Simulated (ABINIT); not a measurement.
# BiOCl (P4/nmm): G0W0 with ABINIT, start to end, part 3 of 3

Wanted: ground state, empty states, screening and self-energy for BiOCl (P4/nmm).

ABINIT 10.8.3; PBEsol and many-body steps on it, plane waves. Known limits of the many-body steps: not at the basis limit; no spin-orbit coupling; coarse k mesh.

So far. Step 3 (Bands along the symmetry lines): The gap is 2.548 eV, −0.075 eV from the run before at this level. Step 4 (Empty states on the mesh, 4×4×2 mesh, 119 bands): On this mesh the gap is 2.623 eV.

## (5) Screening, 4×4×2 mesh, 109 bands, screening to 106.1 eV

The RPA dielectric matrix is built and inverted for each q.

This step: RPA screening on PBEsol, plane waves, norm-conserving pseudopotentials.

The input, run.abi:

```
acell 3*1.0 Angstrom
rprim 
  3.885510000000 0.000000000000 0.000000000000
  0.000000000000 3.885510000000 0.000000000000
  0.000000000000 0.000000000000 7.348900000000
ntypat 3
znucl 83 17 8
natom 6
typat 1 1 2 2 3 3
xred 
  0.500000000000 0.000000000000 0.329040000000
  0.000000000000 0.500000000000 0.670960000000
  0.000000000000 0.500000000000 0.147200000000
  0.500000000000 0.000000000000 0.852800000000
  0.000000000000 0.000000000000 0.500000000000
  0.500000000000 0.500000000000 0.500000000000
pp_dirpath "pseudos"
pseudos "Bi.upf, Cl.upf, O.upf"
ecut 42
ngkpt 4 4 2
nshiftk 1
shiftk 0 0 0
kptopt 1
chksymbreak 0
istwfk *1
occopt 1
irdwfk 1
optdriver 3
nband 109
ecuteps 3.9
inclvkb 2
awtr 1
symchi 1
indata_prefix "in"
outdata_prefix "out"
tmpdata_prefix "tmp"
```

On the command line:

```
$ OMP_NUM_THREADS=1 mpirun -n 4 abinit run.abi > log
```

Numbers of over 12 decimals in the logs are rounded to 6 here.

Output:

```text
.Version 10.8.3 of ABINIT. v10.8.2 released Aug 2026.

 Symmetries : space group P4/n m m (#129); Bravais tP (primitive tetrag.)
[... echo of the input left out ...]
== DATASET  1 ==================================================================
-   mpi_nproc: 4, omp_nthreads: 1 (-1 if OMP is not activated)

--- !DatasetInfo
iteration_state: {dtset: 1, }
dimensions: {natom: 6, nkpt: 12, mband: 109, nsppol: 1, nspinor: 1, nspden: 1, mpw: 9764, }
cutoff_energies: {ecut:  42.0, pawecutdg:  -1.0, }
electrons: {nelect:   7.20000000E+01, charge:   0.00000000E+00, occopt:   1.00000000E+00, tsmear:   1.00000000E-02, }

 SCREENING: Calculation of the susceptibility and dielectric matrices

 Based on a program developped by R.W. Godby, V. Olevano, G. Onida, and L. Reining.
 Incorporated in ABINIT by V. Olevano, G.-M. Rignanese, and M. Torrent.
.Using double precision arithmetic ; gwpc =  8

[... cell and pseudopotentials left out ...]
--------------------------------------------------------------------------------

 ==== K-mesh for the wavefunctions ====
 Number of points in the irreducible wedge :    12
[... list of points left out ...]
 Together with 16 symmetry operations and time-reversal symmetry
 yields    32 points in the full Brillouin Zone.

 ==== Q-mesh for the screening function ====
 Number of points in the irreducible wedge :    12
[... list of points left out ...]
 Together with 16 symmetry operations and time-reversal symmetry
 yields    32 points in the full Brillouin Zone.

 setmesh: FFT mesh size selected  =    30x   30x   54
          total number of points  =        48600

 vcoul_init : cutoff-mode = AUXILIARY_FUNCTION
 q-points for optical limit:   1
     1)      0.000010    0.000020    0.000030

- screening: taking advantage of time-reversal symmetry
- Maximum band index for partially occupied states nbvw = 36
- Remaining bands to be divided among processors   nbcw = 73
- Number of bands treated by each node ~18

 Number of electrons calculated from density =   72.0000; Expected =   72.0000
 average of density, n =  0.096165
 r_s =    1.3540
 omega_plasma =   29.9133 [eV]

 calculating chi0 at frequencies [eV] :
  1    0.000000E+00    0.000000E+00
  2    0.000000E+00    2.991330E+01

--------------------------------------------------------------------------------
  q-point number  1        q = ( 0.000000, 0.000000, 0.000000) [r.l.u.]
--------------------------------------------------------------------------------
[... chi0 elements left out ...]
 For q-point:  0.000010 0.000020 0.000030
  dielectric constant =   6.0494
  dielectric constant without local fields =   6.8759

  Average fulfillment of the sum rule on Im[epsilon] for q-point    1 :     49.22  [%]
[... wings left out ...]
  q-point number  2        q = ( 0.250000, 0.000000, 0.000000) [r.l.u.]
--------------------------------------------------------------------------------
[... chi0 elements left out ...]
  Average fulfillment of the sum rule on Im[epsilon] for q-point    2 :     59.03  [%]

 [... 10 further q-points ...]
```

The job ended after 3.3 min (4 MPI ranks of Arm Neoverse V1, shared host; peak memory 2.9 GiB).

This step gave:

```
ε∞ with local fields, on this mesh, along the program's q direction : 6.049
the same without local fields                                       : 6.876
plasma frequency                                                    : 29.91 eV
plane waves in the screening matrix                                 : 281
```

Local fields lower ε∞ by 12 %. On a Γ-centred mesh this coarse the value itself is usually too large, while a short band sum pulls it down.

## (6) Self-energy, 4×4×2 mesh, 109 bands, screening to 106.1 eV

The self-energy is evaluated for the states that the input lists, and the levels follow from it, in one-shot runs by the linearised quasiparticle equation.

This step: G0W0 on PBEsol, plane waves, norm-conserving pseudopotentials.

Edit run.abi of step 5 so:

```diff
@@ -27,8 +27,19 @@
 irdwfk 1
-optdriver 3
+optdriver 4
 nband 109
+gwcalctyp 0
+ecutsigx 42
+symsigma 1
+nkptgw 3
+kptgw 
+  0.5000000000 0.0000000000 0.5000000000
+  0.0000000000 0.0000000000 0.5000000000
+  0.0000000000 0.0000000000 0.0000000000
+bdgw 
+  35 38
+  35 38
+  35 38
 ecuteps 3.9
-inclvkb 2
-awtr 1
-symchi 1
+irdscr 1
+ppmodel 1
 indata_prefix "in"
```

Output:

```text
.Version 10.8.3 of ABINIT. v10.8.2 released Aug 2026.

 Symmetries : space group P4/n m m (#129); Bravais tP (primitive tetrag.)
[... echo of the input left out ...]
== DATASET  1 ==================================================================
-   mpi_nproc: 4, omp_nthreads: 1 (-1 if OMP is not activated)

--- !DatasetInfo
iteration_state: {dtset: 1, }
dimensions: {natom: 6, nkpt: 12, mband: 109, nsppol: 1, nspinor: 1, nspden: 1, mpw: 9764, }
cutoff_energies: {ecut:  42.0, pawecutdg:  -1.0, }
electrons: {nelect:   7.20000000E+01, charge:   0.00000000E+00, occopt:   1.00000000E+00, tsmear:   1.00000000E-02, }

 SIGMA: Calculation of the GW corrections

 Based on a program developped by R.W. Godby, V. Olevano, G. Onida, and L. Reining.
 Incorporated in ABINIT by V. Olevano, G.-M. Rignanese, and M. Torrent.
.Using double precision arithmetic ; gwpc =  8

[... cell and pseudopotentials left out ...]
--------------------------------------------------------------------------------

 ==== K-mesh for the wavefunctions ====
 Number of points in the irreducible wedge :    12
[... list of points left out ...]
 Together with 16 symmetry operations and time-reversal symmetry
 yields    32 points in the full Brillouin Zone.

 ==== Q-mesh for screening function ====
 Number of points in the irreducible wedge :    12
[... list of points left out ...]
 Together with 16 symmetry operations and time-reversal symmetry
 yields    32 points in the full Brillouin Zone.

 vcoul_init : cutoff-mode = AUXILIARY_FUNCTION
 q-points for optical limit:   1
     1)      0.000010    0.000020    0.000030
 setmesh: FFT mesh size selected  =    48x   48x   90
          total number of points  =       207360

 Number of electrons calculated from density =   72.0000; Expected =   72.0000
 average of density, n =  0.096165
 r_s =    1.3540
 omega_plasma =   29.9133 [eV]

 === KS Band Gaps ===
  >>>> For spin  1
   Minimum direct gap =   2.9274 [eV], located at k-point      :   0.0000  0.0000  0.5000
   Fundamental gap    =   2.6228 [eV], Top of valence bands at :   0.5000  0.0000  0.5000
                                       Bottom of conduction at :   0.0000  0.0000  0.5000
 SIGMA fundamental parameters:
 PLASMON POLE MODEL  1
 number of plane-waves for SigmaX                 9725
 number of plane-waves for SigmaC and W            281
 number of plane-waves for wavefunctions          9725
 number of bands                                   109
 number of independent spin polarizations            1
 number of spinorial components                      1
 number of k-points in IBZ                          12
 number of q-points in IBZ                          12
 number of symmetry operations                      16
 number of k-points in BZ                           32
 number of q-points in BZ                           32
 number of frequencies for dSigma/dE                 9
 frequency step for dSigma/dE [eV]                0.25
 number of omega for Sigma on real axis              0
 max omega for Sigma on real axis  [eV]           0.00
 zcut for avoiding poles [eV]                     0.10

 EPSILON^-1 parameters (SCR file):
 dimension of the eps^-1 matrix on file            281
 dimension of the eps^-1 matrix used               281
 number of plane-waves for wavefunctions          9725
 number of bands                                   109
 number of q-points in IBZ                          12
 number of frequencies                               2
 number of real frequencies                          1
 number of imag frequencies                          1

 matrix elements of self-energy operator (all in [eV])

 Perturbative Calculation

--- !SelfEnergy_ee
iteration_state: {dtset: 1, }
kpoint     : [   0.500,    0.000,    0.500, ]
spin       : 1
KS_gap     :    4.426
QP_gap     :    5.735
Delta_QP_KS:    1.309
data: !SigmaeeData |
     Band     E0 <VxcDFT>   SigX SigC(E0)      Z dSigC/dE  Sig(E)    E-E0       E
       35   5.725 -16.351 -19.782   3.168   0.795  -0.258 -16.560  -0.209   5.516
       36   5.725 -16.351 -19.782   3.168   0.795  -0.258 -16.560  -0.209   5.516
       37  10.150 -13.502  -9.296  -2.872   0.824  -0.213 -12.402   1.100  11.251
       38  10.150 -13.502  -9.296  -2.872   0.824  -0.213 -12.402   1.100  11.251

--- !SelfEnergy_ee
iteration_state: {dtset: 1, }
kpoint     : [   0.000,    0.000,    0.500, ]
spin       : 1
KS_gap     :    2.927
QP_gap     :    4.458
Delta_QP_KS:    1.531
data: !SigmaeeData |
     Band     E0 <VxcDFT>   SigX SigC(E0)      Z dSigC/dE  Sig(E)    E-E0       E
       35   5.417 -18.175 -22.230   4.127   0.777  -0.287 -18.119   0.055   5.472
       36   5.420 -14.794 -18.665   3.109   0.800  -0.250 -15.403  -0.609   4.812
       37   8.348 -12.441  -8.505  -2.833   0.836  -0.197 -11.519   0.922   9.270
       38   8.731 -12.211  -7.901  -3.070   0.839  -0.192 -11.171   1.041   9.772

--- !SelfEnergy_ee
iteration_state: {dtset: 1, }
kpoint     : [   0.000,    0.000,    0.000, ]
spin       : 1
KS_gap     :    3.823
QP_gap     :    4.912
Delta_QP_KS:    1.089
data: !SigmaeeData |
     Band     E0 <VxcDFT>   SigX SigC(E0)      Z dSigC/dE  Sig(E)    E-E0       E
       35   4.818 -15.047 -19.196   3.589   0.790  -0.266 -15.489  -0.442   4.375
       36   5.028 -16.715 -20.274   3.470   0.789  -0.268 -16.785  -0.070   4.958
       37   8.851 -13.262  -9.141  -2.897   0.833  -0.201 -12.243   1.019   9.870
       38   9.553 -13.220  -9.111  -2.834   0.829  -0.206 -12.163   1.056  10.609

== END DATASET(S) ==============================================================
================================================================================

 -outvars: echo values of variables after computation  --------
           etotal      0.0000000000E+00
            nband         109
             nkpt          12
          spgroup         129
 [... the other variables as echoed above ...]

 Calculation completed.
```

It took 29 s on 4 MPI ranks; peak memory 2.5 GiB; 1.9 min of CPU time.

This step gave:

```
G0W0 gap on the points computed              : 3.754 eV
starting gap on the mesh                     : 2.623 eV
k of the valence top                         : 0.5, 0, 0.5
k of the conduction bottom                   : 0, 0, 0.5
Z at the valence top                         : 0.795
Z at the conduction bottom                   : 0.836
least direct G0W0 gap on the computed points : 3.798 eV
```

The gap on the mesh goes from 2.62 eV to 3.75 eV, a correction of +1.13 eV.

Limits: finite bands, cutoff and mesh; no spin-orbit coupling; coarse k mesh. v1 is the top filled band, c1 the lowest empty one. Levels before and after the correction, in eV, zero at the valence-band top of each column:

```
           conduction bottom  valence top
Kohn-Sham               2.62         0.00
     G0W0               3.75         0.00
```

```
                       level  energy (eV)
Kohn-Sham  (0.5 0 0.5) v2-v1        0.000
Kohn-Sham  (0.5 0 0.5) c1-c2        4.425
Kohn-Sham       (0 0 0.5) v2       -0.308
Kohn-Sham       (0 0 0.5) v1       -0.305
Kohn-Sham       (0 0 0.5) c1        2.623
Kohn-Sham       (0 0 0.5) c2        3.006
     G0W0  (0.5 0 0.5) v2-v1        0.000
     G0W0  (0.5 0 0.5) c1-c2        5.735
     G0W0       (0 0 0.5) v2       -0.044
     G0W0       (0 0 0.5) v1       -0.704
     G0W0       (0 0 0.5) c1        3.754
     G0W0       (0 0 0.5) c2        4.256
```

## (7) Where the time went

Times are wall times on 4 MPI ranks of Arm Neoverse V1, shared host, good to a factor of about two.

```
                          step     time  share  memory (GiB)
                  ground state     70 s   13 %          0.48
bands along the symmetry lines     98 s   18 %          0.57
      empty states on the mesh  2.3 min   26 %          0.58
                     screening  3.3 min   37 %           2.9
                   self-energy     29 s    5 %           2.5
```

## (8) Summary of results

| Item | Value |
| --- | --- |
| PBEsol gap | 2.55 eV, indirect |
| G0W0 gap on the mesh | 3.75 eV |
| G0W0 gap over the zone (rigid shift) | 3.68 eV |
| GW settings | 4×4×2 mesh, 109 bands, screening to 106.1 eV, Godby-Needs plasmon pole |
| known limits | not at the basis limit; no spin-orbit coupling; coarse k mesh |

In words: G0W0 moves the gap on the mesh from 2.62 eV to 3.75 eV (+1.13 eV), with Z of 0.80 and 0.84 at the edges. The mesh misses the band edges by 0.07 eV in all; a rigid shift gives 3.68 eV for the zone. Local fields lower the RPA ε∞ on this mesh from 6.88 to 6.05; a Γ-centred mesh this coarse tends to raise both, most where the direct gap is narrow, while a short band sum lowers them. Only 3 of the mesh's irreducible points were corrected, so a valley elsewhere could overtake. Against experiment, by G0W0@PBEsol: the gap of 3.68 eV lies +0.24 eV from the measured 3.44 eV (optical, 2022); the gap of 3.68 eV lies +0.32 eV from the measured 3.36 eV (optical, 2021). An exciton line or allowed optical edge lies below the quasiparticle gap by the binding energy; a forbidden edge can push the onset above it. The calculation has static nuclei and no excitons; a measured gap holds zero-point and thermal motion, which mostly lowers it. With atoms this heavy the missing spin-orbit coupling can matter too. Bands and cutoff are finite, so the gap is not at the basis limit. The miss can reach some tenths of an eV and take either sign; the mesh is an error of its own. In the G0W0 run levels were corrected at 3 k points alone, so a gap called «on the mesh» is the least over those, and an edge elsewhere would be missed. A denser mesh or path gives a starting gap of 2.55 eV: the GW mesh misses a band edge, so its gaps are not the fundamental one. The 4×4×2 mesh is coarse for this cell, which bears on the long-range parts of exchange and screening. Where an edge is built on 6p states of lead, bismuth or thallium, scalar-relativistic gaps usually stand too wide, by a few tenths to over one eV.

[Paths, hosts, dates, memory and timing lines, banners, echoed tables and standing remarks are left out of the program output.]

[Logs are printed without paths, hosts, clocks, repeated set-up lines and the standing remarks that a program may print on its own settings, such as how far it seeks lower states.]

[Runs of the session that timed out or met a known fault of the program may be left out.]

[Hosts, paths, dates, database ids (printed as entryN), source tags and the programs' standing remarks are cut or masked in the printed files.]

[G0W0 gaps are taken among the corrected bands and points alone; a level outside them can change the order at an edge.]

[Where the unnamed code stands beside ABINIT at settings called matched, ABINIT's density can come from a denser mesh and the files from another edition; pairs whose starting gaps differed by over 0.03 eV were left out, so agreement reads better than it is.]
